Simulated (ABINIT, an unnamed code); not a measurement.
# Excitons of KCdF3 (Pm-3m): kernels and approximations, part 2 of 2

Aim: the absorption spectrum of KCdF3 (Pm-3m) with electron-hole interaction, and what each part of the kernel does.

ABINIT 10.8.3 and the unnamed code; LDA and many-body steps on it, plane waves. Known limits of the many-body steps: not at the basis limit; d shell near the gap, gap tends to lie low; no spin-orbit coupling; coarse k mesh; bindings not settled in the k mesh.

So far. Step 12 (Empty states on the mesh, 4×4×4 mesh, 42 bands): On this mesh the gap is 3.036 eV.

### 13. Denser, shifted k mesh (4×4×4)

This step: Bethe-Salpeter equation on LDA with a scissors shift, plane waves, norm-conserving pseudopotentials.

Contents of run.abi:

```
acell 3*1.0 Angstrom
rprim 
  4.382089020000 0.000000000000 0.000000000000
  0.000000000000 4.382089020000 0.000000000000
  0.000000000000 0.000000000000 4.382089020000
ntypat 3
znucl 19 48 9
natom 5
typat 1 2 3 3 3
xred 
  0.000000000000 0.000000000000 0.000000000000
  0.500000000000 0.500000000000 0.500000000000
  0.000000000000 0.500000000000 0.500000000000
  0.500000000000 0.000000000000 0.500000000000
  0.500000000000 0.500000000000 0.000000000000
pp_dirpath "pseudos"
pseudos "K.upf, Cd.upf, F.upf"
ecut 47
ngkpt 4 4 4
nshiftk 1
shiftk 0.11 0.21 0.31
kptopt 3
chksymbreak 0
istwfk *1
occopt 1
irdwfk 1
optdriver 99
bs_calctype 1
mbpt_sciss 3.684 eV
bs_loband 13
nband 28
bs_exchange_term 1
bs_coulomb_term 21
bs_coupling 0
bs_algorithm 2
bs_freq_mesh 0 14 0.1 eV
zcut 0.15 eV
ecuteps 3
ecutwfn 23.5
inclvkb 2
mdf_epsinf 2.4
irdden 1
bs_haydock_niter 300
bs_haydock_tol -0.02 0
indata_prefix "in"
outdata_prefix "out"
tmpdata_prefix "tmp"
```

Run with:

```
$ OMP_NUM_THREADS=1 mpirun -n 4 abinit run.abi > log
```

This step gave:

- direct gap of the transition levels: 8.434 eV
- transitions in the window: 2496
- Coulomb term of one mesh cell: 0.9736 eV

The ε₂ has structure finer than the step of the table below, so its rows give means over 0.5 eV, whole bins alone (the curve runs from 0 to 13.9 eV). Peaks (eV: height): BSE 7.20: 5.05, 8.20: 2.08; no electron-hole interaction 9.60: 1.70, 10.30: 1.66, 11.10: 1.25, 13.60: 1.08; Kohn-Sham, no shift 5.90: 1.69, 6.60: 1.66, 7.40: 1.25, 9.90: 1.08, 13.20: 0.355.

Mean over the three Cartesian directions of q; broadening 0.15 eV; transition window only. Limits: finite bands, cutoff and mesh; d shell near the gap, gap tends to lie low; no spin-orbit coupling; exciton not shown settled in the k mesh. Table of ε₂ by photon energy; means over each step:

```tsv
photon energy (eV)	BSE	no electron-hole interaction	Kohn-Sham, no shift
0.5	0.00122	5.0e-4	0.00201
1.0	0.00251	0.00108	0.00418
1.5	0.00391	0.00164	0.00669
2.0	0.00558	0.00226	0.00988
2.5	0.00758	0.00296	0.0142
3.0	0.0101	0.00375	0.0208
3.5	0.0135	0.00470	0.0324
4.0	0.0184	0.00583	0.0593
4.5	0.0258	0.00722	0.214
5.0	0.0382	0.00904	0.569
5.5	0.0620	0.0115	1.08
6.0	0.120	0.0150	1.55
6.5	0.359	0.0203	1.54
7.0	2.83	0.0292	1.12
7.5	1.96	0.0477	1.16
8.0	1.85	0.117	1.02
8.5	1.21	0.440	0.857
9.0	0.718	0.879	0.893
9.5	0.549	1.47	1.01
10.0	0.484	1.50	1.04
10.5	0.412	1.34	0.762
11.0	0.672	1.12	0.316
11.5	0.559	1.07	0.180
12.0	0.659	0.920	0.144
12.5	0.505	0.829	0.194
13.0	0.323	1.01	0.312
13.5	0.220	1.03	0.289
```

### 14. Window without empty bands

Changes to run.abi since step 13:

```diff
@@ -18,6 +18,6 @@
 ecut 47
-ngkpt 4 4 4
+ngkpt 2 2 2
 nshiftk 1
-shiftk 0.11 0.21 0.31
-kptopt 3
+shiftk 0 0 0
+kptopt 1
 chksymbreak 0
@@ -29,17 +29,14 @@
 mbpt_sciss 3.684 eV
-bs_loband 13
-nband 28
+bs_loband 18
+nband 25
 bs_exchange_term 1
-bs_coulomb_term 21
+bs_coulomb_term 11
 bs_coupling 0
-bs_algorithm 2
-bs_freq_mesh 0 14 0.1 eV
+bs_algorithm 1
+bs_freq_mesh 0 11 0.1 eV
 zcut 0.15 eV
-ecuteps 3
+ecuteps 3.6
 ecutwfn 23.5
 inclvkb 2
-mdf_epsinf 2.4
-irdden 1
-bs_haydock_niter 300
-bs_haydock_tol -0.02 0
+irdscr 1
 indata_prefix "in"
```

The run stopped with an error.

The program's words: BSp%nbnds cannot be smaller than homo while BSp%nbnds = 25 and Dtset%nelect =    50.00

The fault put into this input: window without empty bands.

### 15. The runs together

```tsv
run	mesh	transitions	broadening (eV)	direct gap (eV)	lowest state (eV)	binding (eV)	mesh cell's term (eV)	tallest peak (eV)	height
excitons	2×2×2	264	0.15	8.302	6.348	1.954	2.045	6.30	4.22
triplet (no exchange term)	2×2×2	128	0.15	8.302	6.317	1.985	2.045	-	-
beyond Tamm-Dancoff	2×2×2	128	0.15	8.302	6.370	1.932	2.045	6.40	3.91
model screening	2×2×2	264	0.15	8.302	-	-	1.947	6.40	4.32
denser, shifted k mesh (4×4×4)	4×4×4	2496	0.15	8.434	-	-	0.974	7.20	5.05
denser, shifted k mesh (4×4×4)	4×4×4	2496	0.15	8.434	-	-	0.974	7.20	5.05
```

### 16. Results

```json
{
 "excitons": "lowest state 6.348 eV (not settled in the k mesh)",
 "triplet (no exchange term)": "lowest state 6.317 eV (not settled in the k mesh)",
 "beyond Tamm-Dancoff": "lowest state 6.370 eV (not settled in the k mesh)",
 "model screening": "tallest peak 6.4 eV",
 "denser, shifted k mesh (4×4×4)": "tallest peak 7.2 eV"
}
```

On the 2×2×2 mesh the lowest exciton lies at 6.348 eV, 1.954 eV below the direct gap; one cell of the mesh carries a screened Coulomb term of 2.04 eV, so this binding is not shown settled. The rigid shift leaves the direct gap −0.19 eV from the G0W0 value, so all exciton energies with it are off by about as much; bindings are little touched. Triplet (no exchange term), against «excitons (2×2×2)»: the lowest state moves by −0.031 eV (keys changed: bs_loband, nband, bs_exchange_term and bs_freq_mesh). Triplets are dark. Beyond Tamm-Dancoff, against «excitons (2×2×2)»: the lowest state moves by +0.022 eV (keys changed: bs_loband, nband, bs_coupling and bs_freq_mesh). Model screening, against «excitons (2×2×2)»: the tallest peak goes from 6.30 eV to 6.40 eV (keys changed: bs_coulomb_term, bs_algorithm, irdscr, mdf_epsinf, irdden, bs_haydock_niter and bs_haydock_tol). Denser, shifted k mesh (4×4×4), against «model screening (2×2×2)»: the tallest peak goes from 6.40 eV to 7.20 eV (keys changed: ngkpt, shiftk, kptopt, bs_loband, ecuteps and the band window). Denser, shifted k mesh (4×4×4), against «denser, shifted k mesh (4×4×4)»: the tallest peak stays. For «beyond Tamm-Dancoff» the program prints the energy to 0.01 eV alone, so further digits and smaller shifts mean nothing. A rigid shift treats all transitions alike. In the G0W0 table the openings from the upper filled bands to the empty bands at the same k run from +3.88 to +4.25 eV (median +4.02), where the shift is +3.68 eV, so peaks stand off by such differences. Lines within a few meV of each other can be one level split by numerical noise, or distinct levels. Screening is static and electronic alone, and only transitions inside the band window count. The 2×2×2 mesh is coarse for this cell, which bears on the long-range parts of exchange and screening. A d shell, filled or nearly so, lies near the gap. One-shot GW converges very slowly in bands there, not always from below, and on a semilocal start the gap tends to come out low; starts rich in exact exchange can overshoot instead. The many-body steps are scalar-relativistic: spin-orbit coupling is not in them.

[Paths, hosts, dates, memory and timing lines, banners, echoed tables and standing remarks are left out of the program output.]

[Logs are printed without paths, hosts, clocks, repeated set-up lines and the standing remarks that a program may print on its own settings, such as how far it seeks lower states.]

[Runs of the session that timed out or met a known fault of the program may be left out.]

[Hosts, paths, dates, database ids (printed as entryN), source tags and the programs' standing remarks are cut or masked in the printed files.]

[G0W0 gaps are taken among the corrected bands and points alone; a level outside them can change the order at an edge.]

[Where the unnamed code stands beside ABINIT at settings called matched, ABINIT's density can come from a denser mesh and the files from another edition; pairs whose starting gaps differed by over 0.03 eV were left out, so agreement reads better than it is.]
